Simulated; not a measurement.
# The substitutional impurity S_O in MgO (Fm-3m) at charge −1, part 2 of 2

Aim: the structure, spin and electronic states of S_O in MgO (Fm-3m) with charge −1. The model is a cell of 54 host atoms with 1 O taken out and 1 S put in.

Plane-wave PAW DFT, r2SCAN; relaxation and single points of a defect supercell at fixed charge in a uniform background.

So far: Starting point; Relaxation, r2SCAN.

## (3) Single point on the relaxed structure

Level of this step: plane-wave PAW DFT, r2SCAN; single point of a charged defect supercell on the structure relaxed with r2SCAN; PAW set soft_1.

Defect states can disperse in a cell of this size, so the energy is taken again at a 2×2×2 shifted mesh, on the relaxed structure. This run also reports how far each state near the gap is spread, and the spin density at the nuclei.

The sampling is now a 2×2×2 shifted mesh.

The input, qm1_M1.point/input.yaml:

```yaml
crystal:
  checkpoint: "../qm1_M1.relax.run"
  host: checkpoint
total_charge: -1
basis:
  ecutwfc: 500
  xc_grid: 2
hamiltonian:
  xc: r2scan
  pseudopotentials: { kind: paw, paw: { folder: soft_1 } }
kpoints:
  mp_grid: { grid: [2, 2, 2], shift: [0.5, 0.5, 0.5] }
magnetization:
  spin_polarized: true
  initial_magnetization: 1
  spin_locking: { lock_magnetization: hard }
scf:
  occupations: { method: fermi_dirac, width: 0.01 }
  max_iter: 80
output:
  forces: true
  eigenvalues: true
  charged_corrections:
    epsilon: 3.24
    static_epsilon: 10.37
    defect_position: [0.5, 0.5, 0.5]
  eigenstates: { localisation: true }
  populations: true
  efg: {}
  band_densities: [{ bands: [v1, v1] }, { bands: [c1, c1] }]
  write_density: true
  write_potential: true
  volumetric_format: npy
  elf: true
checkpoint:
  read: "../qm1_M1.relax.run"
  write: "../qm1_M1.point.run"
  compress: false
  write_wavefunctions: false
  write_every: 100000
```

Started as:

```
$ dft run input.yaml --threads 4 --pin off --max-ram 7536MiB --backend cpu --events-out ev --progress --plain --runs-dir out
```

Numbers of over 12 decimals in the logs are rounded to 6 here.

What it wrote:

```text
[...]
crystal.checkpoint: the structure is that of <dir>, a `relax` run, at its step 5: its result, under r2scan at a charge of -1 e; 54 atoms read, 0 with a starting moment; crystal.structure_sha256 for this input is
[...]
Crystal: 54 atoms, lattice volume = 502.776 Å³
Basis set: ecut = 500 eV, 12675 PW (Γ), exchange–correlation on 144×144×144 points (8 copies of the dense FFT grid, shifted against one another)
Bands: 271, of which v1, the nominal top of the filled ones, is band 217 counted from 1 (216 counted from 0)
Symmetry: 1 space group operations
[...]
k-points: 4 of 8 (time reversal used)
[...]
Stability of the state it starts from, as read at its close in the collinear treatment: not read, because the mixer in use, unlike msr1, does not test its closes by its own steps (another_mixer); its run was given moments
Starting moments: Σ|m| = 1 μB on 54 of 54 sites; this step starts from the density that it was given
[...]
SCF iter   9: F=-67774.053962 eV  HF=-67774.053962 eV  |F-HF|=1.85e-9  |Δ(HF+E_count)|=   1.62e-8  Δρ=1.20e-6 (↑1.19e-6 ↓1.20e-6)  dr2=2.14e-8  dr2_τ=4.89e-10  dr2_m=1.71e-10  M=1.000 μB ∫|m|=1.016 μB  ethr=1.91e-11  ⟨swp⟩=7.0  Hψ=10627  notcnv=0
SCF 1 converged in 9 iterations: F = -67774.053962 eV  dr2 = 2.14e-8
[...]
the search or the solves at the SCF's close seem to have found levels that the self-consistency loop had missed (the run counts 1). By its estimate they hold under 1e-12 electrons; where the run keeps them, the occupations were computed again with them
this state was not tested for a lower state beside it, because the mixer in use, unlike msr1, does not test its closes by its own steps (another_mixer; see scf.mixing.algorithm and scf.lower_state_search)
SCF converged after 9 iterations
Magnetization: 1.0000 μB (217.0000 up, 216.0000 down)
Absolute magnetization: 1.0161 μB (∫|ρ↑−ρ↓|, with the PAW one-centre terms)
[...]
Per-site moments (μB) at R_I (Å): [(0.00522013, 0.854495), (0.012382, 0.866640), (0.0056398, 0.853248), [... 51 left out ...]
Free energy (F): -67774.053962 eV
[...]
Internal energy: -67774.053962 eV  (E = F + TS)
E sigma→0 (E₀):  -67774.053962 eV
Fermi energy:    14.602196 (↑ 15.334214, ↓ 11.307106) eV
[...]
--- Forces (eV/Å), atoms counted from 1 ---
  atom   1  Mg    -0.00008735     0.00030150    -0.00049146
  atom   2  O      0.00688418     0.00729463     0.00579536
  [... 13 atoms left out ...]
  atom  16  O     -0.01385272     0.01363029    -0.00083091
  [... 11 atoms left out ...]
  atom  28  S      0.00015738     0.00086099    -0.00211358
  atom  29  Mg     0.00149228     0.00289598     0.00209800
  [... 2 atoms left out ...]
  atom  32  O     -0.00039472     0.01384726    -0.01469524
  atom  33  Mg     0.00212347     0.00435028     0.00214054
  atom  34  O     -0.00086539     0.00042503    -0.00177429
  atom  35  Mg    -0.00265056    -0.00151775    -0.00256358
  [... 9 atoms left out ...]
  atom  45  Mg     0.00286766     0.00383826     0.00290245
  [... 1 atom left out ...]
  atom  47  Mg    -0.00229653    -0.00196622    -0.00151887
  [... 3 atoms left out ...]
  atom  51  Mg    -0.00262575    -0.00009219    -0.00319073
  [... 3 atoms left out ...]
  max |Σ_I F_I| component: 4.14e-2 eV/Å
--- PAW observables at the nuclei: V_zz in 10²¹ V/m², potentials from the cell's mean, atoms counted from 1 ---
  [... 30 lines on atoms farther from the defect left out ...]
  atom  16  O  V_zz =    -1.619525   η = 0.5910   by run symmetry: allowed
            electrostatic potential = -624.713735 V   contact ρ = 2154.023271 e/Å³   contact ρ_s (e/Å³): all electrons +0.777560, valence +0.754175
  [... 22 lines on atoms farther from the defect left out ...]
  atom  28  S  V_zz =    +0.111035   η = 0.0042   by run symmetry: allowed
[...]
atom  29  Mg V_zz =    -1.812101   η = 0.0088   by run symmetry: allowed
[...]
atom  32  O  V_zz =    -1.620121   η = 0.5912   by run symmetry: allowed
[...]
atom  33  Mg V_zz =    -1.815428   η = 0.0086   by run symmetry: allowed
[...]
atom  34  O  V_zz =    -1.552735   η = 0.5584   by run symmetry: allowed
[...]
atom  35  Mg V_zz =    -1.812653   η = 0.0088   by run symmetry: allowed
[...]
atom  45  Mg V_zz =    -1.813554   η = 0.0087   by run symmetry: allowed
[...]
atom  47  Mg V_zz =    -1.812399   η = 0.0088   by run symmetry: allowed
[...]
atom  51  Mg V_zz =    -1.815931   η = 0.0087   by run symmetry: allowed
[...]
--- Charged-cell corrections in eV (Makov–Payne, q = -1.000 e, ε = 3.240 of the electrons, 10.370 with the ions) ---
[...]
E_corr1          = +0.807157  (monopole, q²α_M/2εL)
  F Makov-Payne    = n/a  (the rows are of the electrons' constant alone; dft place-levels tells what screens the charge)
[...]
--- Band table (eV; the first three rows and the last of 8) ---
[...]
[... further k-points left out ...]
--- Löwdin populations: 54 sites ---
  site symbol       q [e]    m [muB]
     0     Mg      8.4521     0.0256
     1      O      7.4370     0.0159
  [... 13 atoms left out ...]
    15      O      7.4381     0.0133
  [... 11 atoms left out ...]
    27      S      7.3918     0.0182
    28     Mg      8.4601     0.0137
  [... 2 atoms left out ...]
    31      O      7.4381     0.0133
    32     Mg      8.4601     0.0137
    33      O      7.4380     0.0136
    34     Mg      8.4601     0.0137
  [... 9 atoms left out ...]
    44     Mg      8.4601     0.0137
  [... 1 atom left out ...]
    46     Mg      8.4601     0.0137
  [... 3 atoms left out ...]
    50     Mg      8.4601     0.0137
  [... 3 atoms left out ...]
  spilling = 0.008729 (of n_electrons = 433.000000)
--- Band densities, each state counted as filled ---
  window                                       electrons  max residual (eV)  cut levels
  bands: [v1, v1]                    1.000000 + 1.000000             7.0e-5           0
  bands: [c1, c1]                    1.000000 + 1.000000             9.3e-5           0
```

Wall time 2.8 min (4 threads of Arm Neoverse V1, shared host); peak memory 3.9 GiB; 11 min of CPU time.

Under r2SCAN at a 2×2×2 shifted mesh the largest force component on this structure is 0.02 eV/Å.

From eigenstates.tsv, first k-point; energies on the run's zero. The participation number counts the atoms that a state is spread over, of 54; bands count from 0.

| spin | band | energy (eV) | occupation | participation | largest share on | share |
| --- | --- | --- | --- | --- | --- | --- |
| down | 210 | 7.515 | 1.00 | 19.4 | O2 | 0.10 |
| down | 211 | 7.695 | 1.00 | 25.7 | O20 | 0.06 |
| down | 212 | 7.695 | 1.00 | 25.7 | O8 | 0.06 |
| down | 213 | 8.136 | 1.00 | 5.5 | S28 | 0.38 |
| down | 214 | 8.418 | 1.00 | 6.3 | S28 | 0.34 |
| down | 215 | 8.418 | 1.00 | 6.3 | S28 | 0.34 |
| down | 216 | 14.189 | 0.00 | 53.0 | O6 | 0.02 |
| down | 217 | 16.011 | 0.00 | 52.7 | S28 | 0.03 |
| down | 218 | 16.468 | 0.00 | 44.4 | S28 | 0.06 |
| down | 219 | 16.524 | 0.00 | 36.7 | S28 | 0.09 |
| down | 220 | 16.524 | 0.00 | 36.7 | S28 | 0.09 |
| up | 211 | 7.665 | 1.00 | 25.7 | O20 | 0.06 |
| up | 212 | 7.665 | 1.00 | 25.7 | O8 | 0.06 |
| up | 213 | 8.118 | 1.00 | 5.4 | S28 | 0.38 |
| up | 214 | 8.396 | 1.00 | 6.2 | S28 | 0.34 |
| up | 215 | 8.397 | 1.00 | 6.2 | S28 | 0.34 |
| up | 216 | 14.094 | 1.00 | 53.0 | O6 | 0.02 |
| up | 217 | 15.928 | 0.00 | 53.0 | O2 | 0.03 |
| up | 218 | 16.391 | 0.00 | 45.4 | S28 | 0.06 |
| up | 219 | 16.456 | 0.00 | 39.1 | S28 | 0.08 |
| up | 220 | 16.456 | 0.00 | 39.1 | S28 | 0.08 |
| up | 221 | 16.703 | 0.00 | 44.7 | O14 | 0.04 |

Löwdin populations of the atoms near the centre, and their excess over far atoms of the same element, which can also hold differences between inequivalent host sites (the log counts sites from 0):

| atom | distance from the centre (Å) | electrons | excess |
| --- | --- | --- | --- |
| S28 | 0.01 | 7.392 | - |
| Mg33 | 2.26 | 8.460 | -0.001 |
| Mg51 | 2.26 | 8.460 | -0.001 |
| Mg35 | 2.27 | 8.460 | -0.001 |
| Mg45 | 2.27 | 8.460 | -0.001 |
| Mg29 | 2.27 | 8.460 | -0.001 |
| Mg47 | 2.27 | 8.460 | -0.001 |
| O32 | 3.01 | 7.438 | 0.000 |

The atoms' spheres hold 0.45 of the 1 μB, none over 0.02 μB.

Contact couplings A = (2/3) μ0 ge μB gN μN ρs / (2S h), for each element's most abundant magnetic isotope:

```
atom  isotope  distance from the centre (Å)  contact spin density (e/Å³)  A (MHz)
 O14      17O                          4.23                         1.10    -98.9
 O50      17O                          4.23                         1.10    -98.9
 O18      17O                          4.24                         1.10    -98.9
  O6      17O                          4.24                         1.10    -98.8
 O38      17O                          4.24                         1.10    -98.8
 O42      17O                          4.25                         1.10    -98.8
  O2      17O                          5.15                         1.02    -91.9
 O54      17O                          5.15                         1.02    -91.9
 O20      17O                          5.15                        0.973    -87.4
 O36      17O                          5.15                        0.973    -87.4
```

Spin density in the ac plane at fractional y = 0.500, through the centre, with atoms of O and S within 0.45 Å of it.

Ten even steps from '0' (-0.02 × 1e-2 e/Å³) to '9' (2.99 × 1e-2 e/Å³), each cell a mean:
```
0000001100000000000000000
0000000100000000000000000
0026300000035200000252000
0016720000038610000188200
0001420000003410000037300
0100000000000000000001100
0110000000000000001000000
0000000000000000000000000
0000000000000000000000000
0000000000000000000000000
0014200000010000000132000
0017710000000000000058300
0003630000000010000026400
0000110000000110000001100
0000000000000000000000000
0000000000000000000000000
0000001100000000000000110
0000000100000000000000011
0014300000022000000021000
0016930000037400000046200
0002750000016710000028500
0000110000001210010002200
0000000000000000001000000
0000000000000000000000000
```
Columns run along a (8.9 Å), rows up along c (8.9 Å). Atoms in or near the plane, at fractional coordinates: O at (0.17, 0.17), O at (0.16, 0.50), O at (0.16, 0.84), O at (0.50, 0.16), S at (0.50, 0.50), O at (0.50, 0.84), O at (0.84, 0.16), O at (0.84, 0.50), O at (0.83, 0.83).

ELF in the ac plane at fractional y = 0.500, through the centre, with atoms of O and S within 0.45 Å of it. It is the smooth field of the valence electrons, not physical close to the nuclei.

Ten even steps from '0' (0.04) to '9' (0.85), each cell a mean:
```
1465300003664100025642000
3799851016899730048997400
3898885116988972048988840
1696488404884696127955872
0378789611697798314886895
1047999610158998401589996
0002676300013676200146874
0010021013542111000101221
1465300048998510025652000
3799851159999972037997400
3898884149954796138988840
1696487228940289416965882
0388689515982179713886895
1048999611698789830489996
0003677510158999730036874
0000123100013677410001221
1465300003542111013542000
2799851015898510027887400
2798895116998962038989840
1697488414985795127965872
0378689611797698314886895
1037999720279998401589996
0002677510025786300147874
0010123100110232000101331
```
Columns run along a (8.9 Å), rows up along c (8.9 Å). Atoms in or near the plane, at fractional coordinates: O at (0.17, 0.17), O at (0.16, 0.50), O at (0.16, 0.84), O at (0.50, 0.16), S at (0.50, 0.50), O at (0.50, 0.84), O at (0.84, 0.16), O at (0.84, 0.50), O at (0.83, 0.83).

Electrostatic potential energy in the ac plane at fractional y = 0.500, through the centre, with atoms of O and S within 0.45 Å of it. With pseudopotentials it is smooth inside the atoms' cores, unlike the true potential.

Values in eV, 13 rows by 16 columns, each cell a mean:
```
 11   9   7  11  10  10  10   7  10  10  10  11   8   9  10  10
 11  -6 -25  -7  11  11   6 -23 -18   7  11  11 -14 -22   2  11
 10   7 -16 -20   7  11  11  -6 -23  -4  11  11   1 -22 -15  11
 10  10  10   9  12  11  11  12   9  10  11   9  10   9   8  11
 11  11  11  11  11  11   8   7  10  11  11  11  11  11  10  10
 11  -2 -13   4  11  10  -5 -24 -14   6  11  12  -6 -11   7  10
 11   1 -26 -22   9  12   2 -24 -25 -15  10  12  -4 -28 -16  11
 10  10   5  -2  10  11  10   2 -13  -9   8  11  11   3  -1  11
 10  10  11  11  10  11  11  12  11  10  11  11  11  11  10  10
 11   5  -1   9  10  10  10   1   8  11  11  12   4   3  10  10
 11  -2 -28 -18   9  11   7 -23 -24   4  11  11 -12 -28  -8  11
 10  10  -4 -14   7  10  10   1 -16  -2  11  10   8 -12 -12  10
 10  10  11  11  11  10  10  11  11  11  11  10  10  11  10  11
```
Columns run along a (8.9 Å; values clipped at the 3rd and 97th percentile), rows up along c (8.9 Å). Atoms in or near the plane, at fractional coordinates: O at (0.17, 0.17), O at (0.16, 0.50), O at (0.16, 0.84), O at (0.50, 0.16), S at (0.50, 0.50), O at (0.50, 0.84), O at (0.84, 0.16), O at (0.84, 0.50), O at (0.83, 0.83).

From the caveats of place-levels on the r2SCAN run of this state at a 2×2×2 shifted mesh, each cut to its opening words:

- charge −1 (1 μB): it parts from the run at its places by a charge that spreads by about 2.5 Å along one vector (1.3 Å or more is wide), by its potential at epsilon 3.24, taken [...]
- charge −1 (1 μB): a band-filling correction moves a carrier to the host's band edge, which changes its energy by -1.339 eV
- charge −1 (1 μB): its alignment with the host at atomic sites is doubtful: the cell is too small to show whether the defect's potential has decayed: take a larger one
- charge −1 (1 μB): its moments are held at its close (magnetization.spin_locking), by a field of 0.413 eV a Bohr magneton, and its energy and levels are of the state that this [...]
- charge −1 (1 μB): flagged: stability check not made

## (4) What came out

* charge: −1
* total moment: 1.00 μB, locked in the input
* energy gained in the first finished relaxation of this state as set up: 2.60 eV, from the randomly displaced start
* largest displacement from the ideal sites: 0.16 Å
* neighbours of S28: Mg 2.27, Mg 2.27, Mg 2.27, Mg 2.27, Mg 2.27, Mg 2.27 Å
* move of S28 off its site: 0.00 Å
* states at the filling edge: highest filled above lowest empty

What this shows: At charge −1 the cell relaxes by 2.60 eV from its start (a figure that depends in part on that start) in its first finished relaxation; after the last one (r2SCAN) atoms stand up to 0.16 Å from the ideal sites. place-levels (r2SCAN) holds charge −1 at 1 μB, and puts (0/−1) at 5.72 eV (with band filling) above the valence top, with a gap of 5.68 eV. The energy fell by 2.603 eV from the randomly displaced start; against the sites as typed, Mg33 ends farthest off, by 0.16 Å, once the mean shift is taken out. Against a neutral run at the same places, place-levels reads the difference in charge as wide (2.48 Å where it is widest against the cell, wide from 1.26 Å); the carrier so read can be that of either run. Under r2SCAN at a 2×2×2 shifted mesh, the highest filled level lies above the lowest empty one, over k-points or spin channels, under a smearing of 0.01 eV. Under r2SCAN at a 2×2×2 shifted mesh, the place-levels run that reads this state adds a band-filling term of -1.34 eV, which it does where it finds carriers beyond a band edge of the host. Under r2SCAN the spin or a carrier reads as spread out; as far as it is, those hyperfine couplings shrink as the cell grows and aren't those of a centre alone. Limits: the images are only 8.9 Å apart; r2SCAN makes the gap too small and tends to spread out bound carriers.

[Logs are printed without paths, hosts, clocks, repeated set-up lines and the standing remarks that a program may print on its own settings, such as how far it seeks lower states.]

[Hosts, paths, dates, database ids (printed as entryN), source tags and the programs' standing remarks are cut or masked in the printed files.]

[A defect's name tells the site on which it was built; relaxed atoms can leave that site.]

[For some hosts the program warned that the k-mesh of the response run may be too coarse for force constants and the static dielectric constant; such warnings are not shown here.]
